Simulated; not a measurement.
# GaSb (F-43m): phonons at finite temperature, part 3 of 3

Aim: the vibrations and stability of GaSb with thermal and zero-point motion included.

DFT PBEsol, scalar-relativistic, plane waves, PAW; PAW set soft_1.

So far. Step 2 (A first coarse run): The start is under -0.072 GPa at this level and looks like a metal on this mesh. Step 4 (Tight relaxation): The residual pressure is -8.7e-5 GPa, small enough for phonons. The relaxed cell has a = 6.112 Å (conventional setting).

The database entry behind the starting cell differs from later determinations by our own check (about 0.4 % long), so it need not match the best structure at ambient conditions.

**5. Sampling the crystal at temperature (continued)**

600 K; each column in its own order of rank; one wavevector of each set of like ones; translations left out; no LO-TO term. Modes at 600K, by row:

```csv
q1,q2,q3,rank,harmonic (cm⁻¹),gaussian (cm⁻¹),gaussian error (cm⁻¹),hessian (cm⁻¹),hessian error (cm⁻¹),path integral (cm⁻¹),path integral error (cm⁻¹)
0,0,0,1,218.2,212.7,0.3,200.1,1.1,196,0.9
0,0,0,2,218.2,212.7,0.3,200.1,1.1,196,0.9
0,0,0,3,218.2,212.7,0.3,200.1,1.1,196,0.9
0,0,0.5,1,41.5,40.1,0.6,38.6,0.7,38.6,0.2
0,0,0.5,2,41.5,40.1,0.6,38.6,0.7,38.6,0.2
0,0,0.5,3,150.2,145,0.5,142.4,0.7,141.8,0.5
0,0,0.5,4,196.3,191.8,0.4,186.2,0.8,184,0.5
0,0,0.5,5,213.1,207.5,0.5,198.3,0.9,194.5,0.7
0,0,0.5,6,213.1,207.5,0.5,198.3,0.9,194.5,0.7
0,0.5,0.5,1,51.6,49.9,0.5,46.8,0.7,46.7,0.3
0,0.5,0.5,2,51.6,49.9,0.5,46.8,0.7,46.7,0.3
0,0.5,0.5,3,155.6,151.1,0.4,148.5,0.6,147.6,0.4
0,0.5,0.5,4,203.5,197.6,0.2,192.3,0.5,190,0.7
0,0.5,0.5,5,204,199.7,0.3,192.5,0.6,190,0.6
0,0.5,0.5,6,204,199.7,0.3,192.5,0.6,190,0.7
```

800 K; each column in its own order of rank; one wavevector of each set of like ones; translations left out; no LO-TO term. Modes at 800K, by row:

```csv
q1,q2,q3,rank,harmonic (cm⁻¹),gaussian (cm⁻¹),gaussian error (cm⁻¹),hessian (cm⁻¹),hessian error (cm⁻¹),path integral (cm⁻¹),path integral error (cm⁻¹)
0,0,0,1,218.2,211,2.6,195.1,7,187.4,1.3
0,0,0,2,218.2,211,2.6,195.1,7,187.4,1.3
0,0,0,3,218.2,211,2.6,195.1,7,187.4,1.3
0,0,0.5,1,41.5,39.6,2.9,37.6,3.5,37.4,0.4
0,0,0.5,2,41.5,39.6,2.9,37.6,3.5,37.4,0.4
0,0,0.5,3,150.2,142.8,2,139.4,2.8,137.8,1.3
0,0,0.5,4,196.3,189.9,2.6,182.7,4.6,180.4,1.2
0,0,0.5,5,213.1,205.7,2.1,193.9,5.2,188.5,0.9
0,0,0.5,6,213.1,205.7,2.1,193.9,5.2,188.5,0.9
0,0.5,0.5,1,51.6,49,2.8,45,4,44.9,0.6
0,0.5,0.5,2,51.6,49,2.8,45,4,44.9,0.6
0,0.5,0.5,3,155.6,149.2,2,145.8,2.9,144.2,1
0,0.5,0.5,4,203.5,195.2,1.9,188.3,3.7,184.8,0.9
0,0.5,0.5,5,204,198.2,2.3,189,4.7,185.2,1.1
0,0.5,0.5,6,204,198.2,2.3,189,4.7,185.2,1.1
```

By temperature, by row:

```csv
T (K),verdict,pressure (GPa),error (GPa),vibrational free energy (eV/cell),entropy (J/mol-cell/K),free energy beyond the Gaussian (eV/cell),"mean-square displacement of the first Ga, sum over three axes, rings (Å²)",rings doubtful
150,stable,0.0407,0.12,0.01938,43.69,-2.49e-4,0.02157,false
300,stable,0.1365,0.06,-0.07355,73.15,-0.00113,0.04371,false
450,stable,0.2414,0.02,-0.2027,91.82,-0.00241,0.06763,false
600,stable,0.327,0.043,-0.3563,105.4,-0.00435,0.09374,false
800,stable,0.4294,0.16,-0.5897,119.2,-0.00835,0.1339,false
```

Table of lowest frequency on the supercell's wavevectors (translations apart) by temperature:

```csv
temperature (K),harmonic (cm⁻¹),gaussian (cm⁻¹),hessian (cm⁻¹),path integral (cm⁻¹)
150,41.5,41.0,40.6,40.6
300,41.5,40.7,39.9,39.8
450,41.5,40.4,39.2,39.2
600,41.5,40.1,38.6,38.6
800,41.5,39.6,37.6,37.4
```

Free-energy Hessian at 800 K, interpolated by phonopy, no LO-TO term. The phonon branches at the labelled points (cm⁻¹):

```csv
point,branch 1,branch 2,branch 3,branch 4,branch 5,branch 6
Γ,0,0,0,195,195,195
halfway,33,33,95,193,193,197
X,45,45,146,188,189,189
halfway,45,59,144,180,190,195
U,43,80,138,173,190,198
jump to K,43,80,138,173,191,198
halfway,29,53,96,190,194,196
Γ,0,0,0,195,195,195
halfway,26,26,88,194,194,194
L,38,38,139,183,194,194
halfway,44,72,135,175,192,198
W,65,74,137,169,191,199
halfway,55,60,142,177,190,197
X,45,45,146,188,189,189
```

The phonon branches as a text plot (rows in cm⁻¹):

```
    195 |**********   *******************************************
    187 |         *********   ***              **        ********
    179 |              **   **                   ******      **
    170 |                ***                           ******
    162 |
    154 |
    145 |          ******                                    ****
    137 |                **                     *************
    129 |         *        *
    120 |                   **                 *
    112 |       **            **
    104 |                                    **
     95 |     **                *
     87 |                  *                *
     79 |                ** **   **                    ***
     71 |    *                **           *          *   ***
     62 |              **                            *   *****
     54 |  **                   *  **               *   *    **
     46 |         *********              **           **       **
     37 |       **         ***** **            *******
     29 | *  ***                *    *      ***
     21 |  **                    ****   *  *
     12 | *                        ***   **
      4 |*                           ****
         Γ           X  U|K            Γ         L        W     X
```

The lowest frequency on the supercell's wavevectors (translations apart) is 41.5 cm⁻¹ at 300 K (harmonic); 40.7 cm⁻¹ at 300 K (gaussian); 39.9 cm⁻¹ at 300 K (hessian). On this path the spectrum ends at 199 cm⁻¹ (between K and Γ).

**6. What came out**

```yaml
150_k: stable; softest mode 40.6 cm⁻¹ (harmonic 41.5); pressure 0.0407 GPa
300_k: stable; softest mode 39.9 cm⁻¹ (harmonic 41.5); pressure 0.137 GPa
450_k: stable; softest mode 39.2 cm⁻¹ (harmonic 41.5); pressure 0.241 GPa
600_k: stable; softest mode 38.6 cm⁻¹ (harmonic 41.5); pressure 0.327 GPa
800_k: stable; softest mode 37.6 cm⁻¹ (harmonic 41.5); pressure 0.429 GPa
```

**Reading.** At fixed cell GaSb is judged stable at 150 K, stable at 300 K, stable at 450 K, stable at 600 K and stable at 800 K. The crystal is harmonically stable on these wavevectors; at fixed cell its lowest frequency is 41.5 cm⁻¹ in the harmonic picture and 37.6 cm⁻¹ from the free energy at 800 K. At 800 K the largest relative shift among harmonically stable modes above 20 cm⁻¹ that exceeds three times its error is at q = (0, 0, 0): 218 cm⁻¹ becomes 195 ± 7 cm⁻¹, matching modes by rank. The pressure column includes -0.0062 GPa of the lattice at rest on the supercell's coarser k-mesh; in the Gaussian the ions' motion adds +0.44 GPa at 800 K, from the supercell's own modes alone. The cell is held fixed, the 16-atom supercell samples only its own wavevectors, and linewidths are not included; the verdicts are statistical. The PAW files were made for PBE and are used here under another functional, for which the program regenerates the frozen cores. This functional closes the gap of a crystal that is a semiconductor, so the runs use smearing; on a Γ-centred mesh partly filled states at the band edge can then soften the optical modes and make the results hang on the k-mesh, which was not tested here.

Measured cost of this study's runs, whether or not they are used above (PBEsol, GaSb, cutoff 420 eV), all on 8 threads of Arm Neoverse V1, shared host:

| run | atoms | k-mesh | supercell | runs | wall time |
| --- | --- | --- | --- | --- | --- |
| SCF | 2 | 6×6×6 | – | 1 | 0.51 s |
| cell relaxation | 2 | 12×12×12 | – | 2 | 3.7 to 4.3 s each |
| finite-displacement phonons, self-consistent phonons and interpolated qmesh | 2 in the unit cell | 8×8×8 | 2×2×2 | 1 | 27 min |

[Logs are printed without paths, hosts, clocks, repeated set-up lines and the standing remarks that a program may print on its own settings, such as how far it seeks lower states.]

[Hosts, paths, dates, database ids (printed as entryN), source tags and the programs' standing remarks are cut or masked in the printed files.]

[A step with changed settings may run another functional than the one named; its input shows which.]

[Pressures of single members of a volume series are the stress at the run's cutoff; with an incomplete basis they can lie off −dE/dV of the same runs, and they are not shown converged.]
